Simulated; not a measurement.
## Self-trapping of an added electron in MgB2C2 (Pnnm)

Aim: find out whether an added electron stays on one B atom in MgB2C2 (Pnnm) by distorting the lattice there, how its energy compares with the band edge, and how the answer depends on the level of theory. The model is a cell of 60 host atoms.

Main program and level: unnamed code; plane-wave PAW DFT, PBE0; relaxation of all atoms of a supercell at fixed charge in a uniform background; PAW set soft_1.

In doubt: the hybrid run may have settled on a false gap or state, so the values of those runs are not to be relied on; a hybrid run on one k-point, which bears on gaps, levels and energies.

**1. Set-up**

The cell holds 60 atoms: 12 Mg, 24 B and 24 C. Its edges and angles: a = 8.528 Å, b = 8.528 Å, c = 8.298 Å, α = 90.0°, β = 90.0°, γ = 65.6°. It derives from MgB2C2 (space group Pnnm). Nearest the centre at fractional (0.307, 0.423, 0.500): B25 at 0.00 Å, C35 at 1.77 Å, C57 at 1.79 Å, C37 at 1.79 Å, Mg21 at 2.42 Å, Mg44 at 2.44 Å, Mg24 at 2.44 Å, B52 at 2.71 Å. The cell carries charge −1.

Known beforehand: the electronic dielectric constant, (10.49, 6.47, 9.36), and the static one, (15.97, 10.30, 13.23), from a response run on this crystal (DFPT, PBEsol) at that run's own cell.

The cell's shortest repeat is 8.3 Å.

The centre named in tables marks the trial (one B atom), and distances without another origin count from it. The distances above are those of the displaced start.

**2. Relaxation with the electron, PBE0**

Semilocal functionals spread an added carrier through self-interaction, so the relaxation is made with exact exchange mixed in. The share of exact exchange was chosen, not fitted; 1/ε∞ of the host is 0.11. A carrier doesn't trap itself from the perfect lattice, where equivalent sites compete, so the atoms around the trial site start displaced and the spin starts there. The total moment is locked to that of one carrier.

Input file qm1_M1_trap.hrelax/input.yaml:

```yaml
crystal:
  lattice:
    - [4.61713647, 7.17054466, 0.0]
    - [-4.61713647, 7.17054466, 0.0]
    - [0.0, 0.0, 8.29776874]
  atoms:
    - { symbol: Mg, position: [0.0, 0.5, 0.166667] }
    - { symbol: Mg, position: [0.5, 0.0, 0.166667] }
    - { symbol: Mg, position: [0.0, 0.0, 0.0] }
    - { symbol: Mg, position: [0.5, 0.5, 0.0] }
    - { symbol: B, position: [0.306868, 0.422731, 0.166667] }
    - { symbol: B, position: [0.806868, 0.922731, 0.166667] }
    - { symbol: B, position: [0.193132, 0.077269, 0.166667] }
    - { symbol: B, position: [0.693132, 0.577269, 0.166667] }
    - { symbol: B, position: [0.422731, 0.806868, 0.0] }
    - { symbol: B, position: [0.922731, 0.306868, 0.0] }
    - { symbol: B, position: [0.077269, 0.693132, 0.0] }
    - { symbol: B, position: [0.577269, 0.193132, 0.0] }
    - { symbol: C, position: [0.002565, 0.218251, 0.166667] }
    - { symbol: C, position: [0.502565, 0.718251, 0.166667] }
    - { symbol: C, position: [0.497435, 0.281749, 0.166667] }
    - { symbol: C, position: [0.997435, 0.781749, 0.166667] }
    - { symbol: C, position: [0.218251, 0.502565, 0.0] }
    - { symbol: C, position: [0.718251, 0.002565, 0.0] }
    - { symbol: C, position: [0.281749, 0.997435, 0.0] }
    - { symbol: C, position: [0.781749, 0.497435, 0.0] }
    - { symbol: Mg, position: [0.0, 0.5, 0.5] }
    - { symbol: Mg, position: [0.5, 0.0, 0.5] }
    - { symbol: Mg, position: [0.0, 0.0, 0.333333] }
    - { symbol: Mg, position: [0.5, 0.5, 0.333333] }
    - { symbol: B, position: [0.306868, 0.422731, 0.5], spin: 1.0 }
    - { symbol: B, position: [0.806868, 0.922731, 0.5] }
    - { symbol: B, position: [0.193132, 0.077269, 0.5] }
    - { symbol: B, position: [0.693132, 0.577269, 0.5] }
    - { symbol: B, position: [0.422731, 0.806868, 0.333333] }
    - { symbol: B, position: [0.922731, 0.306868, 0.333333] }
    - { symbol: B, position: [0.077269, 0.693132, 0.333333] }
    - { symbol: B, position: [0.577269, 0.193132, 0.333333] }
    - { symbol: C, position: [0.002565, 0.218251, 0.5] }
    - { symbol: C, position: [0.502565, 0.718251, 0.5] }
    - { symbol: C, position: [0.52176, 0.26384, 0.5] }
    - { symbol: C, position: [0.997435, 0.781749, 0.5] }
    - { symbol: C, position: [0.20708, 0.51262, 0.312364] }
    - { symbol: C, position: [0.718251, 0.002565, 0.333333] }
    - { symbol: C, position: [0.281749, 0.997435, 0.333333] }
    - { symbol: C, position: [0.781749, 0.497435, 0.333333] }
    - { symbol: Mg, position: [0.0, 0.5, 0.833333] }
    - { symbol: Mg, position: [0.5, 0.0, 0.833333] }
    - { symbol: Mg, position: [0.0, 0.0, 0.666667] }
    - { symbol: Mg, position: [0.5, 0.5, 0.666667] }
    - { symbol: B, position: [0.306868, 0.422731, 0.833333] }
    - { symbol: B, position: [0.806868, 0.922731, 0.833333] }
    - { symbol: B, position: [0.193132, 0.077269, 0.833333] }
    - { symbol: B, position: [0.693132, 0.577269, 0.833333] }
    - { symbol: B, position: [0.422731, 0.806868, 0.666667] }
    - { symbol: B, position: [0.922731, 0.306868, 0.666667] }
    - { symbol: B, position: [0.077269, 0.693132, 0.666667] }
    - { symbol: B, position: [0.577269, 0.193132, 0.666667] }
    - { symbol: C, position: [0.002565, 0.218251, 0.833333] }
    - { symbol: C, position: [0.502565, 0.718251, 0.833333] }
    - { symbol: C, position: [0.497435, 0.281749, 0.833333] }
    - { symbol: C, position: [0.997435, 0.781749, 0.833333] }
    - { symbol: C, position: [0.20708, 0.51262, 0.687636] }
    - { symbol: C, position: [0.718251, 0.002565, 0.666667] }
    - { symbol: C, position: [0.281749, 0.997435, 0.666667] }
    - { symbol: C, position: [0.781749, 0.497435, 0.666667] }
  host:
    repeats: [1, 1, 3]
    atoms:
      - { symbol: Mg, position: [0.0, 0.5, 0.5] }
      - { symbol: Mg, position: [0.5, 0.0, 0.5] }
      # ... 18 more atoms of the perfect host
total_charge: -1
basis:
  ecutwfc: 420
  xc_grid: 2
hamiltonian:
  xc: pbe0
  pseudopotentials: { kind: paw, paw: { folder: soft_1 } }
kpoints:
  mp_grid: { grid: [1, 1, 1] }
magnetization:
  spin_polarized: true
  initial_magnetization: 1
  spin_locking: { lock_magnetization: hard }
scf:
  occupations: { method: fixed }
  max_iter: 80
output:
  forces: true
  charged_corrections:
    epsilon: [10.49, 6.47, 9.36]
    static_epsilon: [15.97, 10.3, 13.23]
    defect_position: [0.306868, 0.422731, 0.5]
relax:
  f_tol: 0.03
  max_steps: 45
  random_displacement: { amplitude: 0.02, seed: 6546 }
checkpoint:
  write: "../qm1_M1_trap.hrelax.run"
  compress: false
  write_wavefunctions: true
  write_every: 100000
```

Launch:

```console
$ dft run input.yaml --threads 4 --pin off --max-ram 9420MiB --backend cpu --events-out ev --progress --plain --runs-dir out
```

Numbers of over 12 decimals in the logs are rounded to 6 here.

Log:

```text
[... repeated set-up lines and file paths are left out, and long positions are rounded to six places ...]
Engine: dft, aarch64-unknown-linux-gnu
Pseudopotentials: kind: paw
Pseudopotential: Mg, paw, valence charge 10, recommended cutoff 420 eV (normal), soft_1/Mg.paw
Pseudopotential: B, paw, valence charge 3, recommended cutoff 420 eV (normal), soft_1/B.paw
Pseudopotential: C, paw, valence charge 4, recommended cutoff 420 eV (normal), soft_1/C.paw
Functional definition: PBE0
  parameter a = 0.25
  parameter kappa = 0.804
  parameter beta = 0.066725
  exchange = (1 - a)*pbe_x(kappa = kappa, mu = beta*pi^2/3) + a*exact_x
  correlation = pbe_c(beta = beta)
davidson cushion auto → on  (no smearing: the cushion is to keep the highest requested band from converging to the state above it; pin scf.eigensolver.cushion to override)
Crystal: 60 atoms, lattice volume = 549.435 Å³
Basis set: ecut = 420 eV, 10723 PW (Γ), exchange–correlation on 120×120×120 points (8 copies of the dense FFT grid, shifted against one another)
Bands: 205, of which v1, the nominal top of the filled ones, is band 145 counted from 1 (144 counted from 0)
Symmetry: 1 space group operations
k-points: 1
Non-local potential: Mg, projectors of the file, l = 0: 3, l = 1: 2, l = 2: 1
Non-local potential: B, projectors of the file, l = 0: 2, l = 1: 2, l = 2: 1
Non-local potential: C, projectors of the file, l = 0: 2, l = 1: 2, l = 2: 1
PAW form: soft (Blöchl's): semilocal exchange-correlation on the pseudo side does not see the compensation charge
PAW frozen core: Mg, regenerated for the run's functional, and the local potential with it (the file was generated under x = pbe(κ = 0.804, μ = 0.219515), c = pbe(β = 0.066725))
PAW frozen core: B, regenerated for the run's functional, and the local potential with it (the file was generated under x = pbe(κ = 0.804, μ = 0.219515), c = pbe(β = 0.066725))
PAW frozen core: C, regenerated for the run's functional, and the local potential with it (the file was generated under x = pbe(κ = 0.804, μ = 0.219515), c = pbe(β = 0.066725))
PAW one-centre angular grid: Mg, 110 points (default); XC on 64 Gauss nodes
PAW one-centre angular grid: B, 110 points (default); XC on 64 Gauss nodes
PAW one-centre angular grid: C, 110 points (default); XC on 64 Gauss nodes
Initial density: superposition of atomic densities (chi_scale 0.1, normalization cell, long waves kept (reshape's long-wave potential 0.02 eV rms))
Starting moments: Σ|m| = 1 μB on 1 of 60 sites
Initial wavefunctions: pseudopotential atomic-orbital guess
Functional: x = pbe(κ = 0.804, μ = 0.219515), c = pbe(β = 0.066725), warm-up for x = 0.75 pbe(κ = 0.804, μ = 0.219515) + 0.25 exact, c = pbe(β = 0.066725)
iter 1 solved again at ethr=2.88e-2 eV; its pass at ethr=1.00e-1 eV (dr2=8.33e1 eV) is discarded
SCF iter   1: F=—  HF=-32875.567123 eV  |F-HF|=—  |Δ(HF+E_count)|=         —  Δρ=5.50e-2 (↑5.49e-2 ↓5.50e-2)  dr2=8.32e1  dr2_m=1.07e-1  M=1.000 μB ∫|m|=1.163 μB  β_m=0.30  ethr=2.88e-2  ⟨swp⟩=2.0  Hψ=2328  notcnv=0
preconditioner: auto → none  [insulator: Δε(μ)=0.066 eV  Ē_g=13.099 eV  n_scr=148 (ndim 8)  ℏωp=22.0 eV  f_vac=0.000]
SCF iter   2: F=—  HF=-32851.877114 eV  |F-HF|=—  |Δ(HF+E_count)|=    2.37e1  Δρ=2.82e-2 (↑2.76e-2 ↓2.82e-2)  dr2=1.62e1  dr2_m=3.95e-2  M=1.000 μB ∫|m|=1.144 μB  β_m=0.40  ethr=2.88e-2  ⟨swp⟩=4.0  Hψ=927  notcnv=0
SCF iter   3: F=—  HF=-32847.949477 eV  |F-HF|=—  |Δ(HF+E_count)|=    3.93e0  Δρ=1.28e-2 (↑1.28e-2 ↓1.03e-2)  dr2=4.39e0  dr2_m=6.01e-2  M=1.000 μB ∫|m|=1.155 μB  β_m=0.39  ethr=5.59e-3  ⟨swp⟩=5.0  Hψ=1130  notcnv=0
SCF iter   4: F=—  HF=-32847.552957 eV  |F-HF|=—  |Δ(HF+E_count)|=   3.97e-1  Δρ=6.64e-3 (↑6.56e-3 ↓6.64e-3)  dr2=1.76e0  dr2_m=8.61e-3  M=1.000 μB ∫|m|=1.161 μB  β_m=0.36  ethr=1.52e-3  ⟨swp⟩=4.0  Hψ=1074  notcnv=0
SCF iter   5: F=—  HF=-32847.367107 eV  |F-HF|=—  |Δ(HF+E_count)|=   1.86e-1  Δρ=3.53e-3 (↑3.48e-3 ↓3.53e-3)  dr2=2.79e-1  dr2_m=6.26e-3  M=1.000 μB ∫|m|=1.182 μB  β_m=0.37  ethr=6.11e-4  ⟨swp⟩=3.0  Hψ=970  notcnv=0
SCF iter   6: F=—  HF=-32847.355051 eV  |F-HF|=—  |Δ(HF+E_count)|=   1.21e-2  Δρ=1.80e-3 (↑1.80e-3 ↓1.62e-3)  dr2=4.73e-2  dr2_m=4.09e-3  M=1.000 μB ∫|m|=1.197 μB  β_m=0.43  ethr=9.64e-5  ⟨swp⟩=4.0  Hψ=1004  notcnv=0
SCF iter   7: F=—  HF=-32847.370885 eV  |F-HF|=—  |Δ(HF+E_count)|=   1.58e-2  Δρ=1.03e-3 (↑1.03e-3 ↓7.28e-4)  dr2=2.98e-2  dr2_m=2.02e-3  M=1.000 μB ∫|m|=1.224 μB  β_m=0.37  ethr=1.64e-5  ⟨swp⟩=4.0  Hψ=1103  notcnv=0
iter 8 solved again at ethr=9.64e-7 eV; its pass at ethr=1.03e-5 eV (dr2=2.79e-3 eV) is discarded
SCF iter   8: F=—  HF=-32847.369965 eV  |F-HF|=—  |Δ(HF+E_count)|=   9.20e-4  Δρ=4.74e-4 (↑4.73e-4 ↓4.74e-4)  dr2=2.80e-3  dr2_m=8.20e-4  M=1.000 μB ∫|m|=1.233 μB  β_m=0.41  ethr=9.64e-7  ⟨swp⟩=3.0  Hψ=1937  notcnv=0
SCF iter   9: F=—  HF=-32847.371336 eV  |F-HF|=—  |Δ(HF+E_count)|=   1.37e-3  Δρ=5.48e-4 (↑5.48e-4 ↓2.65e-4)  dr2=2.90e-3  dr2_m=7.00e-4  M=1.000 μB ∫|m|=1.244 μB  β_m=0.38  ethr=9.64e-7  ⟨swp⟩=4.0  Hψ=1142  notcnv=0
SCF iter  10: F=—  HF=-32847.372143 eV  |F-HF|=—  |Δ(HF+E_count)|=   8.07e-4  Δρ=2.40e-4 (↑2.40e-4 ↓1.92e-4)  dr2=1.66e-4  dr2_m=2.10e-4  M=1.000 μB ∫|m|=1.254 μB  β_m=0.45  ethr=9.64e-7  ⟨swp⟩=4.0  Hψ=1042  notcnv=0
SCF iter  11: F=—  HF=-32847.372864 eV  |F-HF|=—  |Δ(HF+E_count)|=   7.21e-4  Δρ=2.41e-4 (↑2.41e-4 ↓1.18e-4)  dr2=3.96e-4  dr2_m=1.40e-4  M=1.000 μB ∫|m|=1.263 μB  β_m=0.45  ethr=5.74e-8  ⟨swp⟩=4.0  Hψ=1299  notcnv=0
SCF iter  12: F=—  HF=-32847.373202 eV  |F-HF|=—  |Δ(HF+E_count)|=   3.38e-4  Δρ=1.20e-4 (↑1.20e-4 ↓6.39e-5)  dr2=1.21e-4  dr2_m=3.57e-5  M=1.000 μB ∫|m|=1.274 μB  β_m=0.47  ethr=5.74e-8  ⟨swp⟩=4.0  Hψ=1312  notcnv=0
SCF iter  13: F=—  HF=-32847.373283 eV  |F-HF|=—  |Δ(HF+E_count)|=   8.14e-5  Δρ=1.16e-4 (↑1.16e-4 ↓4.21e-5)  dr2=1.05e-4  dr2_m=2.80e-5  M=1.000 μB ∫|m|=1.276 μB  β_m=0.53  ethr=4.19e-8  ⟨swp⟩=4.0  Hψ=1110  notcnv=0
SCF iter  14: F=—  HF=-32847.373349 eV  |F-HF|=—  |Δ(HF+E_count)|=   6.55e-5  Δρ=6.00e-5 (↑6.00e-5 ↓3.99e-5)  dr2=2.85e-5  dr2_m=1.01e-5  M=1.000 μB ∫|m|=1.279 μB  β_m=0.57  ethr=3.64e-8  ⟨swp⟩=4.0  Hψ=1218  notcnv=0
SCF iter  15: F=—  HF=-32847.373383 eV  |F-HF|=—  |Δ(HF+E_count)|=   3.46e-5  Δρ=8.13e-5 (↑8.13e-5 ↓2.05e-5)  dr2=7.70e-5  dr2_m=1.13e-5  M=1.000 μB ∫|m|=1.277 μB  β_m=0.56  ethr=9.86e-9  ⟨swp⟩=4.0  Hψ=1200  notcnv=0  recentre
SCF iter  16: F=—  HF=-32847.373413 eV  |F-HF|=—  |Δ(HF+E_count)|=   2.97e-5  Δρ=2.23e-5 (↑2.23e-5 ↓1.90e-5)  dr2=2.05e-5  dr2_m=1.09e-6  M=1.000 μB ∫|m|=1.277 μB  β_m=0.46  ethr=9.86e-9  ⟨swp⟩=4.5  Hψ=1338  notcnv=0
[...]
SCF iter   6: F=—  HF=-32861.845556 eV  |F-HF|=—  |Δ(HF+E_count)|=   2.80e-5  Δρ=1.88e-5 (↑1.88e-5 ↓1.17e-5)  dr2=6.33e-6  dr2_m=8.47e-7  M=1.000 μB ∫|m|=1.423 μB  β_m=0.87  ethr=1.89e-9  ⟨swp⟩=4.5  Hψ=1312  notcnv=0
SCF iter   7: F=—  HF=-32861.845572 eV  |F-HF|=—  |Δ(HF+E_count)|=   1.53e-5  Δρ=1.43e-5 (↑1.43e-5 ↓8.51e-6)  dr2=1.38e-5  dr2_m=2.84e-7  M=1.000 μB ∫|m|=1.424 μB  β_m=0.78  ethr=1.24e-9  ⟨swp⟩=4.0  Hψ=1301  notcnv=0
SCF iter   8: F=—  HF=-32861.845577 eV  |F-HF|=—  |Δ(HF+E_count)|=   5.56e-6  Δρ=6.29e-6 (↑6.29e-6 ↓6.23e-6)  dr2=3.32e-6  dr2_m=2.47e-8  M=1.000 μB ∫|m|=1.424 μB  β_m=0.71  ethr=1.24e-9  ⟨swp⟩=5.0  Hψ=1349  notcnv=0
SCF iter   9: F=—  HF=-32861.845578 eV  |F-HF|=—  |Δ(HF+E_count)|=   6.44e-7  Δρ=2.97e-6 (↑2.97e-6 ↓2.78e-6)  dr2=6.81e-7  dr2_m=6.47e-9  M=1.000 μB ∫|m|=1.424 μB  β_m=0.64  ethr=1.08e-9  ⟨swp⟩=3.0  Hψ=1062  notcnv=0
SCF iter  10: F=-32861.845578 eV  HF=-32861.845578 eV  |F-HF|=5.55e-8  |Δ(HF+E_count)|=   1.79e-7  Δρ=1.29e-6 (↑1.29e-6 ↓1.16e-6)  dr2=8.18e-8  dr2_m=2.24e-9  M=1.000 μB ∫|m|=1.424 μB  ethr=1.96e-10  ⟨swp⟩=4.0  Hψ=1241  notcnv=0
SCF 13 converged in 10 iterations: F = -32861.845578 eV  dr2 = 8.18e-8
  Residual-converged pass: ⟨swp⟩=2.0  Hψ=775  notcnv=0  max |occ|·‖R‖ = 4.7e-6 eV (tolerance 6.7e-6 eV)  dr2=8.20e-8  dr2_m=2.25e-9  dr2_onsite=5.30e-10  max |Δocc| = 0.0e0
hybrid outer 1: dexx = +9.945e-3 eV, tail = 3.28e-5 eV
SCF iter   1: F=—  HF=-32861.845495 eV  |F-HF|=—  |Δ(HF+E_count)|=         —  Δρ=3.51e-6 (↑3.51e-6 ↓3.37e-6)  dr2=2.70e-7  dr2_m=3.90e-9  M=1.000 μB ∫|m|=1.424 μB  β_m=0.30  ethr=5.67e-8  ⟨swp⟩=3.0  Hψ=910  notcnv=0
SCF iter   2: F=—  HF=-32861.845495 eV  |F-HF|=—  |Δ(HF+E_count)|=   1.69e-7  Δρ=2.91e-6 (↑2.91e-6 ↓2.78e-6)  dr2=9.27e-8  dr2_m=3.15e-9  M=1.000 μB ∫|m|=1.424 μB  β_m=0.43  ethr=8.71e-11  ⟨swp⟩=4.0  Hψ=1412  notcnv=0
SCF iter   3: F=-32861.845495 eV  HF=-32861.845495 eV  |F-HF|=6.85e-9  |Δ(HF+E_count)|=   2.58e-8  Δρ=1.31e-6 (↑1.31e-6 ↓1.16e-6)  dr2=1.40e-8  dr2_m=1.82e-9  M=1.000 μB ∫|m|=1.424 μB  ethr=2.98e-11  ⟨swp⟩=3.0  Hψ=1098  notcnv=0
SCF 14 converged in 3 iterations: F = -32861.845495 eV  dr2 = 1.40e-8
  Residual-converged pass: ⟨swp⟩=2.0  Hψ=737  notcnv=0  max |occ|·‖R‖ = 3.5e-6 eV (tolerance 4.4e-6 eV)  dr2=1.38e-8  dr2_m=1.83e-9  dr2_onsite=5.00e-9  max |Δocc| = 0.0e0
hybrid outer 2: dexx = +2.023e-7 eV, tail = 4.41e-8 eV, Δε = 1.61e-4 eV (about 1.35e-5 eV left of the loop's levels), ΔF = 2.73e-3 eV/Å (tail 2.05e-3)
the filled states extend beyond the cell (their overlap across the Brillouin zone is 0.000, against 0 in a metal and nearly 1 for localised states). With one k-point a hybrid's gap, moments and forces can then be wrong. [...]
this state was not tested for a lower state beside it, because the functional holds exact exchange (a hybrid, or Hartree-Fock), whose exchange loop this test does not read (fock_operator); [...]
relax step   6: F+E_penalty+E_count = -32861.84549476 eV  Δ(F+E_penalty+E_count) = -1.573e-3 eV  max|allowed force component| = 1.466e-2 eV/Å  Δτ_max = 0.0053 Å  (13 SCF iters, accepted)
hybrid SCF converged: 2 outer / 13 inner (+0 warm-up), last move |dexx| = 2.02e-7 eV, tail = 4.41e-8 eV
Magnetization: 1.0000 μB (145.0000 up, 144.0000 down)
Absolute magnetization: 1.4221 μB (∫|ρ↑−ρ↓|, with the PAW one-centre terms)
Spin contamination: 0.0078 ħ² per cell (⟨S²⟩ above its minimum at these occupations)
Per-site moments (μB) at R_I (Å): [(0.00144529, 0.955734), (0.00144227, 0.955582), (0.00321698, 0.955691), [... 57 left out ...]
Free energy (F): -32861.845495 eV
Harris-Foulkes:  -32861.845495 eV  (|F-HF|=6.85e-9)
Internal energy: -32861.845495 eV  (E = F + TS)
E sigma→0 (E₀):  -32861.845495 eV
Fermi energy:    9.087784 (↑ 9.087784, ↓ 7.206494) eV
--- Per-component energies (eV) ---
  E_band       = -4409.689630
  E_kinetic    = 4180.662828
  E_local      = -23504.106742  (includes V_loc(G=0)·N_el)
  E_nonlocal   = 3062.930055
  E_hartree    = 8062.216183
  E_xc         = -1760.255575
  E_vxc        = -2150.423877  (∫ρ·V_xc dr)
  E_exx        = -1085.549579  (= α·E_x^exact, valence–valence)
  E_paw        = -7304.860066  (= ΣΔE_a)
  E_vpaw       = 47.915906  (= ΣTr[D̂ρ^β])
  E_aug_tail   = -0.000949  (compensation charges beyond the density's cutoff)
  E_ewald      = -14511.748559
  E_core_change = -1.133089  (= ΣΔE_core)
  E_smearing   = -0.000000  (= −TS)
  E_closure    = -0.000000  (closes the sum)
  E_deformation_potential = -16.581942  (in the stress; not in F)
  Σ components = -32861.845495   (vs F -32861.845495, Δ=0.00e0)
--- Forces (eV/Å), atoms counted from 1 ---
  atom   1  Mg    -0.00141162    -0.00188848    -0.00523174
  atom   2  Mg    -0.00392331     0.00021584     0.00013651
  [... 18 atoms left out ...]
  atom  21  Mg    -0.00053918    -0.00169951    -0.00074744
  [... 2 atoms left out ...]
  atom  24  Mg    -0.00036354    -0.00384848     0.00097102
  atom  25  B     -0.00265277     0.00559773    -0.00314784
  [... 6 atoms left out ...]
  atom  32  B     -0.00272930     0.00034948     0.00242162
  [... 2 atoms left out ...]
  atom  35  C      0.00032589     0.00969278     0.00240267
  [... 1 atom left out ...]
  atom  37  C     -0.00748733    -0.00255872     0.00195895
  [... 6 atoms left out ...]
  atom  44  Mg    -0.00226634    -0.00013795     0.00135852
  [... 6 atoms left out ...]
  atom  51  B     -0.00437554     0.00492173     0.00321819
  atom  52  B     -0.00278168    -0.00269859    -0.00395562
  [... 4 atoms left out ...]
  atom  57  C     -0.00505576    -0.00749713    -0.00041253
  [... 3 atoms left out ...]
  max |Σ_I F_I| component: 2.01e-4 eV/Å
--- Charged-cell corrections in eV (Makov–Payne, q = -1.000 e, ε = [15.970, 10.300, 13.230]) ---
  F (periodic)     = -32861.845495  (uncorrected; the corrections below are reported, never added to it)
  E_corr1          = +0.193788  (monopole, q²α_M/2ε̄L, of the cell on which ε is isotropic)
  F Makov-Payne    = -32861.651707  (F + E_corr1; no measured alignment; for a localised charge, not one spread in a band: unchecked)
  no potential alignment in this run, which stands beside a crystal: run the host's input off dft write-host-input, and read the two finished runs by dft place-levels (neither reads a slab, a wire or a sheet, whose cell leaves a vacuum)
--- Band table (eV) ---
  k-point 0 ↑: bands = ["-73.1152", "-73.1152", "-73.1151", "-73.1148", [... 178 left out ...] "16.6634", "16.6984", "16.7035", "17.0465"]
  k-point 0 ↓: bands = ["-73.1154", "-73.1154", "-73.1153", "-73.1150", [... 178 left out ...] "16.7442", "16.7725", "16.7830", "17.0701"]
  guard bands above this table: 19 of the run's 205 bands. The solve was not asked for them (output.publish_guard_bands: true or output.eigenvalues: true publishes all)
--- Relaxed structure (6 steps of the walk, 6 accepted, 0 SCFs on fresh bases) ---
  F+E_penalty+E_count = -32861.84549476 eV   max|allowed force component| = 1.466e-2 eV/Å
  atoms:
    - { symbol: Mg, position: [-0.000444, 0.500323, 0.165229] }
    - { symbol: Mg, position: [0.499592, 0.000139, 0.165183] }
    [... 18 atoms left out ...]
    - { symbol: Mg, position: [-0.000511, 0.500344, 0.500538] }
    [... 2 atoms left out ...]
    - { symbol: Mg, position: [0.499537, 0.500298, 0.334053] }
    - { symbol: B, position: [0.305719, 0.420676, 0.500023] }
    [... 6 atoms left out ...]
    - { symbol: B, position: [0.577209, 0.192193, 0.333354] }
    [... 2 atoms left out ...]
    - { symbol: C, position: [0.499841, 0.280703, 0.499992] }
    [... 1 atom left out ...]
    - { symbol: C, position: [0.218022, 0.500009, 0.333344] }
    [... 6 atoms left out ...]
    - { symbol: Mg, position: [0.499597, 0.500225, 0.665090] }
    [... 6 atoms left out ...]
    - { symbol: B, position: [0.078016, 0.693005, 0.666271] }
    - { symbol: B, position: [0.578040, 0.193001, 0.666280] }
    [... 4 atoms left out ...]
    - { symbol: C, position: [0.218542, 0.500014, 0.666294] }
    [... 3 atoms left out ...]
```

It took 14 min on 4 threads of Arm Neoverse N1, shared host; peak memory 1.6 GiB.

(Part 1 of 2 ends here.)

[Logs are printed without paths, hosts, clocks, repeated set-up lines and the standing remarks that a program may print on its own settings, such as how far it seeks lower states.]

[Hosts, paths, dates, database ids (printed as entryN), source tags and the programs' standing remarks are cut or masked in the printed files.]

[For some hosts the program warned that the k-mesh of the response run may be too coarse for force constants and the static dielectric constant; such warnings are not shown here.]
